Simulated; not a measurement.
## V_N (−1) in a 128-atom cell of GaN (P6_3mc)

Aim: the structure, spin and electronic states of V_N in GaN (P6_3mc) with charge −1. The model is a cell of 128 host atoms with 1 N taken out.

Main program and level: unnamed code; plane-wave PAW DFT, r2SCAN; relaxation and single points of a defect supercell at fixed charge in a uniform background.

### Step 1. Starting point

The cell holds 127 atoms: 64 Ga and 63 N. Cell: a = 15.136 Å, b = 15.136 Å, c = 12.166 Å, α = 125.7°, β = 125.7°, γ = 93.5°. It derives from GaN (space group P6_3mc). Nearest the centre at fractional (0.552, 0.386, 0.500): Ga116 at 1.95 Å, Ga8 at 1.95 Å, Ga86 at 1.95 Å, Ga20 at 1.95 Å, N126 at 3.18 Å, N78 at 3.18 Å, N95 at 3.18 Å, N93 at 3.18 Å. The cell carries charge −1.

Known beforehand: the electronic dielectric constant, (5.83, 5.83, 6.02), and the static one, (10.10, 10.10, 11.19), computed on the host (DFPT, PBEsol, on the r2SCAN cell), and a cell off the functional's own equilibrium shifts the ionic part.

The cell's shortest repeat is 12.2 Å.

The total moment is held at 2 μB.

### Step 2. Relaxing the atoms, r2SCAN

Random displacements of about 0.05 Å break the site symmetry at the start, so that the relaxation can reach a distorted minimum if there is one. Forces are taken at the zone centre alone. The cell holds 1 electron more than the neutral one, with a uniform background that keeps it neutral on the whole. The moment is locked at 2 μB to get this spin state; other moments, where tried, are runs of their own.

qm1_M2.relax/input.yaml

```yaml
crystal:
  lattice:
    - [-4.77490891, 2.75679494, 5.18383173]
    - [4.77490891, -2.75679494, 5.18383173]
    - [1.5916363, 2.75679494, -5.18383173]
  atoms:
    - { symbol: Ga, position: [0.41621978, 0.08288645, 0.0] }
    - { symbol: Ga, position: [0.41621978, 0.58288645, 0.5] }
    - { symbol: Ga, position: [0.91621978, 0.08288645, 0.5] }
    - { symbol: Ga, position: [0.91621978, 0.58288645, 0.0] }
    - { symbol: Ga, position: [0.33288645, 0.16621978, 0.5] }
    - { symbol: Ga, position: [0.33288645, 0.66621978, 0.0] }
    - { symbol: Ga, position: [0.83288645, 0.16621978, 0.0] }
    - { symbol: Ga, position: [0.83288645, 0.66621978, 0.5] }
    - { symbol: "N", position: [0.10461355, 0.27128022, 0.5] }
    - { symbol: "N", position: [0.10461355, 0.77128022, 0.0] }
    - { symbol: "N", position: [0.60461355, 0.27128022, 0.0] }
    - { symbol: "N", position: [0.60461355, 0.77128022, 0.5] }
    - { symbol: "N", position: [0.02128022, 0.35461355, 0.0] }
    - { symbol: "N", position: [0.02128022, 0.85461355, 0.5] }
    - { symbol: "N", position: [0.52128022, 0.35461355, 0.5] }
    - { symbol: "N", position: [0.52128022, 0.85461355, 0.0] }
  supercell: [2, 2, 2]
  defects: [{ vacancy: 89 }]
total_charge: -1
basis:
  ecutwfc: 500
  xc_grid: 2
hamiltonian:
  xc: r2scan
  pseudopotentials: { kind: paw, paw: { folder: soft_1 } }
kpoints:
  mp_grid: { grid: [1, 1, 1] }
magnetization:
  spin_polarized: true
  initial_magnetization: 2
  spin_locking: { lock_magnetization: hard }
scf:
  occupations: { method: fixed }
  max_iter: 80
output:
  forces: true
  charged_corrections: { epsilon: [5.83, 5.83, 6.02], static_epsilon: [10.1, 10.1, 11.19] }
relax:
  f_tol: 0.02
  max_steps: 80
  random_displacement: { amplitude: 0.05, seed: 7933 }
checkpoint:
  write: "../qm1_M2.relax.run"
  compress: false
  write_wavefunctions: true
  write_every: 100000
```

Started as:

```sh
$ dft run input.yaml --threads 32 --pin off --max-ram 56524MiB --backend cuda --events-out ev --progress --plain --runs-dir out --max-vram 78GiB
```

Output:

```text
Warning: This run holds its total moment fixed (magnetization.spin_locking.lock_magnetization: hard) and mixes its density by anderson or broyden (scf.mixing.algorithm, typed or taken by auto). Slabs  [...]
Engine: dft, aarch64-unknown-linux-gnu
[...]
Pseudopotential: Ga, paw, valence charge 13, recommended cutoff 500 eV (meta_gga), soft_1/Ga.paw
Pseudopotential: N, paw, valence charge 5, recommended cutoff 500 eV (meta_gga), soft_1/N.paw
Functional definition: r2SCAN
[...]
Crystal: 127 atoms, lattice volume = 1455.724 Å³
Basis set: ecut = 500 eV, 36923 PW (Γ), exchange–correlation on 240×240×180 points (8 copies of the dense FFT grid, shifted against one another)
Bands: 702, of which v1, the nominal top of the filled ones, is band 574 counted from 1 (573 counted from 0)
[...]
spin=Collinear: Resta preconditioning applied to the charge; magnetization (m = ρ↑ − ρ↓) channel mixes plain (no charge-response kernel on spin).
SCF iter   2: F=—  HF=-266886.665431 eV  |F-HF|=—  |Δ(HF+E_count)|=    2.47e1  Δρ=3.62e-2 (↑3.62e-2 ↓3.58e-2)  dr2=5.56e1  dr2_τ=2.24e-1  dr2_m=3.05e-3  M=2.000 μB ∫|m|=2.236 μB  β_m=1.20  ethr=3.10e- [...]
[...]
SCF iter  17: F=-266882.747820 eV  HF=-266882.747820 eV  |F-HF|=2.08e-7  |Δ(HF+E_count)|=   5.15e-7  Δρ=7.69e-6 (↑7.69e-6 ↓5.03e-6)  dr2=2.00e-6  dr2_τ=8.71e-9  dr2_m=1.04e-7  M=2.000 μB ∫|m|=2.287 μB [...]
SCF 1 converged in 17 iterations: F = -266882.747820 eV  dr2 = 2.00e-6
[...]
relax step   1: F+E_penalty+E_count = -266882.74782046 eV  Δ(F+E_penalty+E_count) = +0.000e0 eV  max|allowed force component| = 1.682e0 eV/Å  Δτ_max = 0.0000 Å  (17 SCF iters, dr2 threshold 1.00e-5 eV [...]
[...]
relax step   8: F+E_penalty+E_count = -266886.00097295 eV  Δ(F+E_penalty+E_count) = -3.148e-4 eV  max|allowed force component| = 7.074e-3 eV/Å  Δτ_max = 0.0055 Å  (8 SCF iters, accepted)
[...]
SCF converged after 2 iterations
[...]
```

The job ended after 21 s (1 × NVIDIA GB200 with 32 threads of Arm Neoverse V2, shared host; peak memory 3.5 GiB).

Step by step:

| step | energy less that of the first step (eV) | largest force component (eV/Å) |
| --- | --- | --- |
| 1 | 0.0000 | 1.6823 |
| 2 | -2.4058 | 0.9440 |
| 3 | -3.0956 | 1.0097 |
| 4 | -3.2370 | 0.1476 |
| 5 | -3.2500 | 0.0689 |
| 6 | -3.1876 | 0.3209 |
| 7 | -3.2528 | 0.0310 |
| 8 | -3.2532 | 0.0071 |

Relaxation step 6 was tried and not accepted.

The atoms that moved most (Å, from the sites as typed, ahead of the random displacement):

| atom | dx | dy | dz | length |
| --- | --- | --- | --- | --- |
| Ga116 | -0.138 | 0.038 | 0.038 | 0.148 |
| Ga86 | 0.123 | 0.053 | 0.054 | 0.145 |
| Ga8 | 0.002 | 0.055 | -0.124 | 0.136 |
| Ga20 | 0.011 | -0.123 | 0.045 | 0.131 |
| N15 | 0.004 | -0.085 | -0.065 | 0.107 |
| N120 | -0.086 | 0.026 | 0.017 | 0.091 |
| N73 | 0.081 | 0.029 | 0.026 | 0.090 |
| N78 | -0.002 | 0.036 | -0.080 | 0.087 |

The largest force component ends at 0.0071 eV/Å, within the tolerance of 0.02 eV/Å. The energy fell by 3.25 eV, counted from the randomly displaced start.

Neighbours of the ideal centre at the end:

| atom | distance (Å) |
| --- | --- |
| Ga8 | 1.856 |
| Ga116 | 1.867 |
| Ga86 | 1.892 |
| Ga20 | 1.913 |
| N78 | 3.092 |
| N120 | 3.098 |
| N73 | 3.103 |
| N92 | 3.121 |
| N93 | 3.140 |

### Step 3. Single point on the relaxed structure

The energy is taken again at one point at (¼, ¼, ¼), on the same structure. This run also reports how far each state near the gap is spread, and the spin density at the nuclei.

The sampling is now one point at (¼, ¼, ¼).

qm1_M2.point/input.yaml

```yaml
crystal:
  checkpoint: "../qm1_M2.relax.run"
  host: checkpoint
total_charge: -1
basis:
  ecutwfc: 500
  xc_grid: 2
hamiltonian:
  xc: r2scan
  pseudopotentials: { kind: paw, paw: { folder: soft_1 } }
kpoints:
  mp_grid: { grid: [1, 1, 1], shift: [0.25, 0.25, 0.25] }
magnetization:
  spin_polarized: true
  initial_magnetization: 2
  spin_locking: { lock_magnetization: hard }
scf:
  occupations: { method: fermi_dirac, width: 0.01 }
  max_iter: 80
output:
  forces: true
  eigenvalues: true
  charged_corrections:
    epsilon: [5.83, 5.83, 6.02]
    static_epsilon: [10.1, 10.1, 11.19]
    defect_position: [0.552307, 0.38564, 0.5]
  eigenstates: { localisation: true }
  populations: true
  efg: {}
checkpoint:
  read: "../qm1_M2.relax.run"
  write: "../qm1_M2.point.run"
  compress: false
  write_wavefunctions: false
  write_every: 100000
```

Output:

```text
[...]
crystal.checkpoint: the structure is that of <dir>, a `relax` run, at its step 8: its result, under r2scan at a charge of -1 e; 127 atoms read, 0 with a starting moment; crystal.structure_sha256 for t [...]
[...]
Crystal: 127 atoms, lattice volume = 1455.724 Å³
Basis set: ecut = 500 eV, 36923 PW (Γ), exchange–correlation on 240×240×180 points (8 copies of the dense FFT grid, shifted against one another)
Bands: 702, of which v1, the nominal top of the filled ones, is band 574 counted from 1 (573 counted from 0)
[...]
k-points: 1
[...]
SCF iter   1: F=—  HF=-266887.885600 eV  |F-HF|=—  |Δ(HF+E_count)|=         —  Δρ=2.96e-3 (↑2.96e-3 ↓1.21e-3)  dr2=6.91e-1  dr2_τ=2.42e-3  dr2_m=2.62e-2  M=2.000 μB ∫|m|=2.221 μB  β_m=1.20  ethr=6.02e [...]
[...]
SCF 1 converged in 14 iterations: F = -266887.853009 eV  dr2 = 1.87e-8
[...]
SCF converged after 14 iterations
[...]
--- Löwdin populations: 127 sites ---
[...]
spilling = 0.001746 (of n_electrons = 1148.000000)
[...]
```

Wall time 13 s (1 × NVIDIA GB200 with 32 threads); peak memory 3 GiB; 3.2 min of CPU time.

Under r2SCAN at one point at (¼, ¼, ¼) the largest force component on this structure is 0.99 eV/Å, so it isn't at rest in these settings.

From eigenstates.tsv, first k-point; energies on the run's zero. The participation number counts the atoms that a state is spread over, of 127; bands count from 0.

| spin | band | energy (eV) | occupation | participation | largest share on | share |
| --- | --- | --- | --- | --- | --- | --- |
| down | 567 | 8.864 | 1.00 | 60.6 | N121 | 0.03 |
| down | 568 | 9.039 | 1.00 | 72.9 | N122 | 0.03 |
| down | 569 | 9.081 | 1.00 | 75.0 | N105 | 0.02 |
| down | 570 | 9.127 | 1.00 | 55.8 | N122 | 0.03 |
| down | 571 | 9.225 | 1.00 | 54.8 | N105 | 0.04 |
| down | 572 | 9.544 | 1.00 | 17.0 | Ga8 | 0.12 |
| down | 573 | 12.663 | 0.00 | 23.7 | Ga86 | 0.14 |
| down | 574 | 12.909 | 0.00 | 56.0 | Ga20 | 0.08 |
| down | 575 | 13.047 | 0.00 | 23.4 | Ga8 | 0.14 |
| down | 576 | 13.387 | 0.00 | 46.9 | Ga20 | 0.09 |
| down | 577 | 13.656 | 0.00 | 33.3 | Ga86 | 0.09 |
| up | 569 | 9.059 | 1.00 | 75.7 | N105 | 0.02 |
| up | 570 | 9.106 | 1.00 | 55.1 | N122 | 0.03 |
| up | 571 | 9.209 | 1.00 | 55.6 | N10 | 0.04 |
| up | 572 | 9.277 | 1.00 | 22.1 | Ga116 | 0.09 |
| up | 573 | 11.798 | 1.00 | 12.6 | Ga86 | 0.15 |
| up | 574 | 12.524 | 1.00 | 26.2 | Ga116 | 0.12 |
| up | 575 | 12.907 | 0.00 | 24.3 | Ga8 | 0.14 |
| up | 576 | 13.279 | 0.00 | 74.1 | Ga86 | 0.06 |
| up | 577 | 13.315 | 0.00 | 77.9 | Ga8 | 0.05 |
| up | 578 | 14.069 | 0.00 | 105.8 | N58 | 0.02 |
| up | 579 | 14.183 | 0.00 | 105.0 | N75 | 0.02 |

Under r2SCAN at one point at (¼, ¼, ¼), the highest filled state is spin up, spread over 26 of 127 atoms, and the lowest empty one, 0.14 eV above it, is spin down, spread over 24 of 127 atoms.

The largest moments in the atoms' spheres: N15 0.07, Ga86 0.06, N126 0.05, Ga116 0.05, Ga20 0.05, N91 0.04 μB.

Isotropic hyperfine couplings from the contact spin densities (Fermi contact term with core polarisation, no dipolar part), the largest:

| atom | isotope | distance from the centre (Å) | contact spin density (e/Å³) | A (MHz) |
| --- | --- | --- | --- | --- |
| Ga86 | 69Ga | 1.89 | 12.1 | 967.6 |
| Ga116 | 69Ga | 1.87 | 9.90 | 789.0 |
| Ga20 | 69Ga | 1.91 | 9.01 | 718.3 |
| Ga8 | 69Ga | 1.86 | 4.76 | 379.2 |
| Ga69 | 69Ga | 4.88 | 1.67 | 132.8 |
| Ga101 | 69Ga | 4.87 | 1.65 | 131.5 |
| Ga88 | 69Ga | 4.92 | 1.43 | 114.0 |
| Ga6 | 69Ga | 4.90 | 1.43 | 113.9 |
| Ga23 | 69Ga | 4.88 | 0.831 | 66.2 |
| Ga5 | 69Ga | 4.95 | 0.567 | 45.2 |

From the caveats of place-levels on the r2SCAN run of this state at one point at (¼, ¼, ¼), each cut to its opening words:

- charge −1 (2 μB): how wide its charge is, is not read beside other atoms or cores, and a band state would take no correction
- charge −1 (2 μB): a band-filling correction moves a carrier to the host's band edge, which changes its energy by -0.933 eV
- charge −1 (2 μB): the host's ions (past the first shell or, of a walk that freed a part, those that it held) aren't shown at rest: they stand up to 0.106 Å off their sites, 0.25 [...]
- charge −1 (2 μB): its displacements don't fall off away from the defect: farther atoms stand 0.011 Å off the host's places
- charge −1 (2 μB): flagged: stability check not made

### Step 4. Outcome

| Property | Result |
| --- | --- |
| charge | −1 |
| total moment | 2.00 μB, locked in the input |
| energy gained in the first finished relaxation of this state as set up | 3.25 eV, from the randomly displaced start |
| largest displacement from the ideal sites | 0.15 Å |
| atoms nearest to the centre | Ga 1.86, Ga 1.87, Ga 1.89, Ga 1.91, N 3.09, N 3.10, N 3.10, N 3.12, N 3.14 Å |
| highest filled state at the first k-point | spin up, spread over 26 of 127 atoms |
| lowest empty state at the first k-point | 0.14 eV above it, spin down, spread over 24 of 127 atoms |

At charge −1 the cell relaxes by 3.25 eV from its start (a figure that depends in part on that start) in its first finished relaxation; after the last one (r2SCAN) atoms stand up to 0.15 Å from the ideal sites; at the first k-point the highest filled state is spread over 26 of 127 atoms and the lowest empty one lies 0.14 eV above it. place-levels (r2SCAN) holds charge −1 at 2 μB (lowest) and 0 μB (0.61 eV over the lowest), and puts (0/−1) at 2.44 eV (with band filling) above the valence top, with a gap of 2.35 eV. The energy fell by 3.253 eV from the randomly displaced start; against the sites as typed, Ga116 ends farthest off, by 0.15 Å. Against a neutral run at the same places, place-levels reads the difference in charge as wide (1.53 Å where it is widest against the cell, wide from 1.10 Å); the carrier so read can be that of either run. Under r2SCAN at one point at (¼, ¼, ¼), the place-levels run that reads this state adds a band-filling term of -0.93 eV, which it does where it finds carriers beyond a band edge of the host. Under r2SCAN the spin or a carrier reads as spread out; as far as it is, those hyperfine couplings shrink as the cell grows and aren't those of a centre alone. Keep in mind: one k-point off the zone centre stands for the whole zone; r2SCAN makes the gap too small and tends to spread out bound carriers; force components of up to 0.99 eV/Å remain in a run at the final settings.

[Logs are printed without paths, hosts, clocks, repeated set-up lines and the standing remarks that a program may print on its own settings, such as how far it seeks lower states.]

[Hosts, paths, dates, database ids (printed as entryN), source tags and the programs' standing remarks are cut or masked in the printed files.]

[A defect's name tells the site on which it was built; relaxed atoms can leave that site.]

[For some hosts the program warned that the k-mesh of the response run may be too coarse for force constants and the static dielectric constant; such warnings are not shown here.]
